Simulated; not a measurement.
# MnS (Fm-3m): phonons and vibrational spectra

Task: relax MnS (Fm-3m), then find its harmonic phonons.

Program: an electronic-structure code. Level of theory: DFT PBEsol, scalar-relativistic, plane waves, PAW; PAW set soft_1. Results are calculated unless marked as measured.

This is a report of a sequence of runs, with most program output left out.

The database entry behind the starting cell differs from later determinations by our own check (an axis about 0.2 % short against later determinations), so it need not match the best structure at ambient conditions.

## 1. The starting structure

Symmetry: Fm-3m, No. 225, cubic system. The conventional cell has a = 5.209 Å, b = 5.209 Å, c = 5.209 Å, α = 90.00°, β = 90.00°, γ = 90.00°. Nearest to Mn lie 6 S at 2.60 Å. S has 6 Mn at 2.60 Å nearest. Farther neighbours and most contacts between anions are not listed.

## 2. A magnetic order at the starting cell, 2 atoms

Phonons depend on the magnetic state, so simple orders are compared first, at the starting cell. This run starts ferromagnetic.

Input file input.yaml:

```yaml
crystal:
  lattice:
    - [0.0, 2.6045, 2.6045]
    - [2.6045, 0.0, 2.6045]
    - [2.6045, 2.6045, 0.0]
  atoms:
    - { symbol: Mn, position: [0.0, 0.0, 0.0], spin: 4.0 }
    - { symbol: S, position: [0.5, 0.5, 0.5] }
kpoints:
  mp_grid: { grid: [10, 10, 10] }
hamiltonian:
  xc: pbesol
  pseudopotentials: { kind: paw, paw: { folder: soft_1 }, xc_functional: pbe }
scf:
  occupations: { method: gaussian, width: 0.05 }
  max_iter: 100
output:
  forces: true
  stress: true
  eigenvalues: true
  populations: true
magnetization:
  spin_polarized: true
```

On the command line:

```bash
> dft run input.yaml --threads 4 --pin off --max-ram 10240MiB --backend cpu --events-out ev --progress --plain --runs-dir out
```

The job ended after 1.7 s (4 threads of Arm Neoverse V1, shared host; peak memory 0.32 GiB; 5.7 s of CPU time).

This step gave:

- magnetization: 4.720 μB
- absolute magnetization: 4.720 μB
- site moments: 4.201, 0.1518 μB
- pressure: -6.875 GPa
- volume per atom: 17.67 Å³
- gap on the k-mesh: 0 eV

The cell carries a net spin moment of 4.72 μB and an absolute one of 4.72 μB.

## 3. A magnetic order at the starting cell, 4 atoms

Phonons depend on the magnetic state, so simple orders are compared first, at the starting cell. This run starts antiferromagnetic, q = (0.5, 0.5, 0.5).

System of this step: MnS (Fm-3m). It takes space group Fm-3m (No. 225, cubic). Conventional cell: a = 5.209 Å, b = 5.209 Å, c = 5.209 Å, α = 90.00°, β = 90.00°, γ = 90.00°. Nearest to Mn lie 6 S at 2.60 Å. Nearest to S lie 6 Mn at 2.60 Å. Farther neighbours and most contacts between anions are not listed.

input.yaml, the sections that differ from step 2:

```yaml
crystal:
  lattice:
    - [2.6045, 0.0, -2.6045]
    - [2.6045, -2.6045, 0.0]
    - [-2.6045, -2.6045, -5.209]
  atoms:
    - { symbol: Mn, position: [0.0, 0.5, 0.5], spin: -4.0 }
    - { symbol: Mn, position: [0.0, 0.0, 0.0], spin: 4.0 }
    - { symbol: S, position: [0.5, 0.25, 0.75] }
    - { symbol: S, position: [0.5, 0.75, 0.25] }
# kpoints, hamiltonian, scf, output, magnetization: as in step 2
```

Wall time 9.9 s (4 threads); peak memory 0.64 GiB; 38 s of CPU time.

At this level the gap is 0.76 eV on the k-mesh of the self-consistent run, which can miss the band edges. The cell carries a net spin moment of 0.00 μB and an absolute one of 8.87 μB, so the moments cancel.

## 4. A magnetic order at the starting cell, 4 atoms (run 2)

Phonons depend on the magnetic state, so simple orders are compared first, at the starting cell. This run starts antiferromagnetic, q = (0.5, 0.5, 0).

input.yaml, the sections that differ from step 3:

```yaml
crystal:
  lattice:
    - [2.6045, -2.6045, 0.0]
    - [-2.6045, -2.6045, 0.0]
    - [0.0, 0.0, -5.209]
  atoms:
    - { symbol: Mn, position: [0.5, 0.5, 0.5], spin: -4.0 }
    - { symbol: Mn, position: [0.0, 0.0, 0.0], spin: 4.0 }
    - { symbol: S, position: [0.5, 0.5, 0.0] }
    - { symbol: S, position: [0.0, 0.0, 0.5] }
kpoints:
  mp_grid: { grid: [8, 8, 6] }
# hamiltonian, scf, output, magnetization: as in step 3
```

The job ended after 5.3 s (4 threads; peak memory 0.51 GiB).

The cell carries a net spin moment of 0.00 μB and an absolute one of 9.09 μB, so the moments cancel.

## 5. The orders compared

An antiferromagnetic start is carried into the relaxation if it ends more than 3 meV per atom below the ferromagnetic start.

Numbers from this step:

```
start carried on : antiferromagnetic, q = (0.5, 0.5, 0.5)
```

Orders, by row:

| starting order | atoms | energy from the first start (meV/atom) | largest moment (μB) | gap on mesh (eV) | net moment of the cell (μB) | order kept |
| --- | --- | --- | --- | --- | --- | --- |
| ferromagnetic | 2 | 0 | 4.2 | 0 | 4.72 | yes |
| antiferromagnetic, q = (0.5, 0.5, 0.5) | 4 | -61.2 | 4.14 | 0.76 | 0 | yes |
| antiferromagnetic, q = (0.5, 0.5, 0) | 4 | -15 | 4.17 | 0 | 0 | yes |

The start carried on is the antiferromagnetic, q = (0.5, 0.5, 0.5) one.

## 6. Relaxation, k-mesh 10×10×10

Harmonic phonons are second derivatives at a point where the forces vanish, and they are wanted at zero stress, so atoms and cell are relaxed first.

input.yaml, the sections that differ from step 4:

```yaml
crystal:
  lattice:
    - [2.6045, 0.0, -2.6045]
    - [2.6045, -2.6045, 0.0]
    - [-2.6045, -2.6045, -5.209]
  atoms:
    - { symbol: Mn, position: [0.0, 0.5, 0.5], spin: -4.56 }
    - { symbol: Mn, position: [0.0, 0.0, 0.0], spin: 4.56 }
    - { symbol: S, position: [0.5, 0.25, 0.75] }
    - { symbol: S, position: [0.5, 0.75, 0.25] }
kpoints:
  mp_grid: { grid: [10, 10, 10] }
scf:
  occupations: { method: gaussian, width: 0.02 }
relax:
  adjacent_minimum: "off"
  f_tol: 0.005
  max_steps: 80
  cell: { stress_tol: 0.05 }
# hamiltonian, output, magnetization: as in step 4
```

Elapsed: 42 s, on 4 threads; peak memory 0.67 GiB; 2.7 min of CPU time.

Step by step:

| step | energy less that of the first step (eV) | largest force component (eV/Å) | pressure (GPa) | volume (Å³) |
| --- | --- | --- | --- | --- |
| 1 | 0.0000 | 0.0000 | -7.24 | 70.67 |
| 2 | -0.1685 | 0.0000 | -1.50 | 64.90 |
| 3 | -0.1748 | 0.0001 | 0.22 | 63.56 |
| 4 | -0.1748 | 0.0000 | 0.00 | 63.72 |
| 5* | -0.1705 | 0.0000 | 0.02 | 63.72 |

Relaxation steps marked * repeat the geometry before them on a plane-wave basis chosen anew for their cell, so energy and pressure can jump there.

The run keeps the 12 symmetry operations that it works with, so distortions that break them were not tested.

| cell as run | before | after | change |
| --- | --- | --- | --- |
| a (Å) | 3.683 | 3.572 | -3.0 % |
| b (Å) | 3.683 | 3.572 | -3.0 % |
| c (Å) | 6.380 | 6.124 | -4.0 % |
| β (°) | 73.22 | 73.04 | -0.2 % |
| volume (Å³/atom) | 17.67 | 15.93 | -9.8 % |

The relaxed structure:

```xyz
4
Lattice="2.5260 0.0000 -2.5260 2.5260 -2.5260 0.0000 -2.4869 -2.4869 -5.0129" Properties=species:S:1:pos:R:3 pbc="T T T"
Mn    0.0195   -2.5064   -2.5064
Mn    0.0000    0.0000    0.0000
S     0.0293   -2.4967   -5.0226
S     2.5357   -2.5162   -2.5162
```

This step gave:

```yaml
absolute_magnetization: 8.542 μB
site_moments: -3.955, 3.955, 2.88e-7, 2.88e-7 μB
pressure: 0.01598 GPa
gap_on_the_k_mesh: 0.3414 eV
volume_per_atom: 15.93 Å³
gap_by_spin: 0.3414, 0.3414 eV
direct_gap_on_mesh: 0.7688 eV
```

In this step the volume went from 17.67 to 15.93 Å³/atom.

## 7. Relaxation, k-mesh 12×12×12

The relaxation is repeated from its end, on the mesh and smearing that suit the cell and gap now reached.

input.yaml, the sections that differ from step 6:

```yaml
crystal:
  lattice:
    - [2.525969116, 0.0, -2.525969116]
    - [2.525969116, -2.525969116, 0.0]
    - [-2.4869080915, -2.4869080915, -5.0128772075]
  atoms:
    - { symbol: Mn, position: [0.0, 0.5, 0.5], spin: -4.35 }
    - { symbol: Mn, position: [0.0, 0.0, 0.0], spin: 4.35 }
    - { symbol: S, position: [0.4999997441, 0.2500001279, 0.7500003838] }
    - { symbol: S, position: [0.5000002559, 0.7499998721, 0.2499996162] }
kpoints:
  mp_grid: { grid: [12, 12, 12] }
output:
  forces: true
  stress: true
  eigenvalues: true
  populations: true
  write_density: true
  write_potential: true
  elf: true
  volumetric_format: npy
# hamiltonian, scf, magnetization, relax: as in step 6
```

The job ended after 27 s (4 threads; peak memory 0.82 GiB; 99 s of CPU time).

Little changed from the start: no atom moved by 0.005 Å and no cell edge by 0.1 %.

Numbers from this step:

```
site moments       : -3.955, 3.955, 2.25e-7, 2.25e-7 μB
pressure           : 0.01113 GPa
direct gap on mesh : 0.7689 eV
```

In this step the volume went from 15.93 to 15.93 Å³/atom.

## 8. Tight relaxation

Phonons need a cell at rest on their own settings, so the relaxation is repeated with tight tolerances on forces and stress, using the mesh and the filling of the phonon run that follows.

Changes to input.yaml since step 7:

```diff
@@ -22,6 +22,2 @@
   populations: true
-  write_density: true
-  write_potential: true
-  elf: true
-  volumetric_format: npy
 magnetization:
@@ -30,4 +26,4 @@
   adjacent_minimum: "off"
-  f_tol: 0.005
-  max_steps: 80
-  cell: { stress_tol: 0.05 }
+  f_tol: 0.001
+  max_steps: 60
+  cell: { stress_tol: 0.01 }
```

Run time: 33 s. Hardware: 4 threads; peak memory 0.8 GiB; 2.1 min of CPU time.

Little changed from the start: no atom moved by 0.005 Å and no cell edge by 0.1 %.

Numbers from this step:

- site moments: -3.955, 3.955, 2.67e-8, 2.67e-8 μB
- pressure: 0.003967 GPa
- gap on the k-mesh: 0.3420 eV
- gap by spin: 0.3420, 0.3420 eV
- direct gap on mesh: 0.7692 eV

The largest force component left is 0.0011 meV/Å and the pressure is 0.004 GPa, within the tolerances set. The cell now holds 15.93 Å³/atom. Within 0.01 Å the structure now has space group R-3m, not the Fm-3m of the start.

## 9. Zone-centre response

The zone centre is the only wavevector solved here; it holds the modes that light can see, as far as symmetry allows. The response to a homogeneous field gives the Born charges and the dielectric tensor.

input.yaml, the sections that differ from step 8:

```yaml
crystal:
  lattice:
    - [2.5261093734, 0.0, -2.5261093734]
    - [2.5261093734, -2.5261093734, 0.0]
    - [-2.4867741972, -2.4867741972, -5.0128835706]
  atoms:
    - { symbol: Mn, position: [0.0, 0.5, 0.5], spin: -4.35 }
    - { symbol: Mn, position: [0.0, 0.0, 0.0], spin: 4.35 }
    - { symbol: S, position: [0.499999977, 0.2500000115, 0.7500000345] }
    - { symbol: S, position: [0.500000023, 0.7499999885, 0.2499999655] }
output:
  eigenvalues: true
  populations: true
phonons:
  method: dfpt
  dielectric: true
  rigid_motions: translations
# kpoints, hamiltonian, scf, magnetization: as in step 8
# relax: removed
```

Run time: 25 min. Hardware: 4 threads; peak memory 8.5 GiB; 1.7 h of CPU time.

Numbers from this step:

| Property | Result |
| --- | --- |
| site moments | -3.955, 3.955, 2.22e-7, 2.22e-7 μB |
| sum-rule residual before enforcement | 2.65e-4 eV/Å² |
| miss of the charge sum rule | 0.005764 e |
| estimated error of the dielectric tensor | 0.3496 |
| estimated error of the Born charges | 0.06283 e |
| highest optical mode at the zone centre (no LO-TO term) | 294.2 cm⁻¹ |
| lowest optical zone-centre mode | 94.98 cm⁻¹ |
| mean high-frequency dielectric constant | 17.01 |
| largest Born charge (third of the trace) | 2.805 e |
| mean static dielectric constant | 50.69 |
| top of the zone-centre spectrum with the field | 294.2 cm⁻¹ |

Without the LO-TO term. Patterns of degenerate modes are one choice out of their space. Modes at Γ, with each element's share of the kinetic energy:

| mode | frequency (cm⁻¹) | Mn % | S % |
| --- | --- | --- | --- |
| 1 | 0.0 | 63 | 37 |
| 2 | 0.0 | 63 | 37 |
| 3 | 0.0 | 63 | 37 |
| 4 | 95.0 | 100 | 0 |
| 5 | 95.0 | 100 | 0 |
| 6 | 126.9 | 37 | 63 |
| 7 | 126.9 | 37 | 63 |
| 8 | 156.4 | 0 | 100 |
| 9 | 156.4 | 0 | 100 |
| 10 | 159.1 | 100 | 0 |
| 11 | 231.5 | 37 | 63 |
| 12 | 294.2 | 0 | 100 |

Displacements in mode 4 (95.0 cm⁻¹), the largest set to 1:
```
Mn1 -0.34  1.00 -0.66
Mn2  0.34 -1.00  0.66
S3   0.00  0.00  0.00
S4   0.00  0.00  0.00
```

Displacements in mode 11 (231.5 cm⁻¹), the largest set to 1:
```
Mn1 -0.58 -0.58 -0.58
Mn2 -0.58 -0.58 -0.58
S3   1.00  1.00  1.00
S4   1.00  1.00  1.00
```

High-frequency dielectric tensor, which the program warns is not settled by the k meshes in reach. Tensor:

|  | x | y | z |
| --- | --- | --- | --- |
| x | 17.01 | -0.733 | -0.733 |
| y | -0.733 | 17.01 | -0.733 |
| z | -0.733 | -0.733 | 17.01 |

Static dielectric tensor, which the program warns is not settled by the k meshes in reach. Tensor:

|  | x | y | z |
| --- | --- | --- | --- |
| x | 50.69 | -14.46 | -14.46 |
| y | -14.46 | 50.69 | -14.46 |
| z | -14.46 | -14.46 | 50.69 |

Optical modes at the zone centre, without and with the macroscopic field of the longitudinal modes; each column is sorted by frequency, so a row need not hold one and the same mode. Modes with and without the field, by row:

| rank among optical modes | no field (cm⁻¹) | q along (1, 0, 0) (cm⁻¹) |
| --- | --- | --- |
| 1 | 95 | 95 |
| 2 | 95 | 95 |
| 3 | 126.9 | 126.9 |
| 4 | 126.9 | 156.4 |
| 5 | 156.4 | 156.4 |
| 6 | 156.4 | 159.1 |
| 7 | 159.1 | 193.4 |
| 8 | 231.5 | 262.1 |
| 9 | 294.2 | 294.2 |

Born charge (rows field, columns displacement) (e), principal values of the symmetric part by kind of site:

| atom | atoms with these values | low | middle | high | mean |
| --- | --- | --- | --- | --- | --- |
| Mn1 | 2 | 2.09 | 3.16 | 3.16 | 2.81 |
| S3 | 2 | -3.16 | -3.16 | -2.09 | -2.81 |

In full for Mn1:

```
 2.81 -0.36 -0.36
-0.36  2.81 -0.36
-0.36 -0.36  2.81
```

Transverse modes. Infrared lines, with heights relative to the strongest:

| position (cm⁻¹) | relative intensity |
| --- | --- |
| 95 | 0.0 |
| 127 | 100 |
| 156 | 0.0 |
| 159 | 0.0 |
| 232 | 22 |
| 294 | 0.0 |

Before it was imposed, the acoustic sum rule was missed by 2.6e-4 eV/Å² and the charge sum rule by 0.0058 e. Small misses are needed for a sound result but don't prove that mesh and cutoff are converged. The lowest optical mode is real, 95.0 cm⁻¹.

The log warns of the k mesh: “the force constants stand on the 12×12×12 k-mesh, whose period is 11.95 times the interband length at k = (0.0000, 0.0000, -0.5000) (spin ↓), direct gap 0.769 eV, under 14: take them and everything formed from them as unconverged”.

## 10. Isotope substitution

An isotope changes the mass and not the force constants, so no new electronic calculation is needed; the shifts show which modes move this element.

The same force constants with the mass of S changed from 32.060 to 33.968 u (phonopy, no LO-TO term). Both lists are sorted by frequency; levels can cross, so a row need not hold one and the same mode. Modes under 3 cm⁻¹ are left out. Isotope shifts, by row:

| q | rank | natural mass (cm⁻¹) | changed mass (cm⁻¹) |
| --- | --- | --- | --- |
| 0 0 0 | 4 | 94.98 | 94.98 |
| 0 0 0 | 5 | 94.98 | 94.98 |
| 0 0 0 | 6 | 126.9 | 124.6 |
| 0 0 0 | 7 | 126.9 | 124.6 |
| 0 0 0 | 8 | 156.4 | 151.9 |
| 0 0 0 | 9 | 156.4 | 151.9 |
| 0 0 0 | 10 | 159.1 | 159.1 |
| 0 0 0 | 11 | 231.5 | 227.4 |
| 0 0 0 | 12 | 294.2 | 285.8 |

A mode of this element alone would shift by -2.85 %. The highest zone-centre frequency without the field goes from 294.2 to 285.8 cm⁻¹ (-2.8 %). The product of the frequency ratios over all optical modes at Γ is 0.869; the product rule, (m/m′)^(3k/2) (M′/M)^(3/2) with k = 2 such atoms and M the mass of the cell, gives 0.869.

## 11. Summary of results

```
space group after relaxation (within 0.01 Å)            : R-3m
volume per atom                                         : 15.9 Å³
gap on the k-mesh                                       : 0.342 eV
highest optical mode at the zone centre (no LO-TO term) : 294 cm⁻¹
top of the zone-centre spectrum with the field          : 294 cm⁻¹
lowest optical zone-centre mode                         : 95.0 cm⁻¹
mean high-frequency dielectric constant                 : 17.0
mean static dielectric constant                         : 50.7
largest Born charge (third of the trace)                : 2.81 e
imaginary modes at Γ (the only wavevector solved)       : none
net magnetic moment of the cell as run                  : 0 μB
```

In words: No mode at the zone centre of the cell as run is imaginary. Without the field, the optical modes at Γ span 95 to 294 cm⁻¹. No dispersion was computed. The highest mode in this list at Γ, 294.2 cm⁻¹, is mostly motion of S (100 % of the kinetic energy). The macroscopic field leaves the top of the zone-centre spectrum where it is. Lattice motion raises the mean dielectric constant from 17.01 to 50.69. The strongest infrared line is at 127 cm⁻¹. With the field response the log warns that the k mesh is coarse for the force constants too, so the frequencies may not be converged. The magnetic order is imposed (antiferromagnetic, q = (0.5, 0.5, 0.5), in the reciprocal basis of the primitive cell) and the runs use its cell of 4 atoms, a multiple of the chemical cell, so that Γ here also holds zone-boundary modes of the chemical cell; it can lower the symmetry of the database entry. The magnetic state is the one that the run reached from its starting moments; a lower one was not ruled out. In this run the field response is not settled by the k meshes in reach, so its dielectric tensor, Born charges and longitudinal modes are rough. The PAW files were made for PBE and serve the other functionals too. These are harmonic frequencies at zero temperature: anharmonic shifts, linewidths and thermal expansion are left out.

[Logs are printed without paths, hosts, clocks, repeated set-up lines and the standing remarks that a program may print on its own settings, such as how far it seeks lower states.]

[Hosts, paths, dates, database ids (printed as entryN), source tags and the programs' standing remarks are cut or masked in the printed files.]
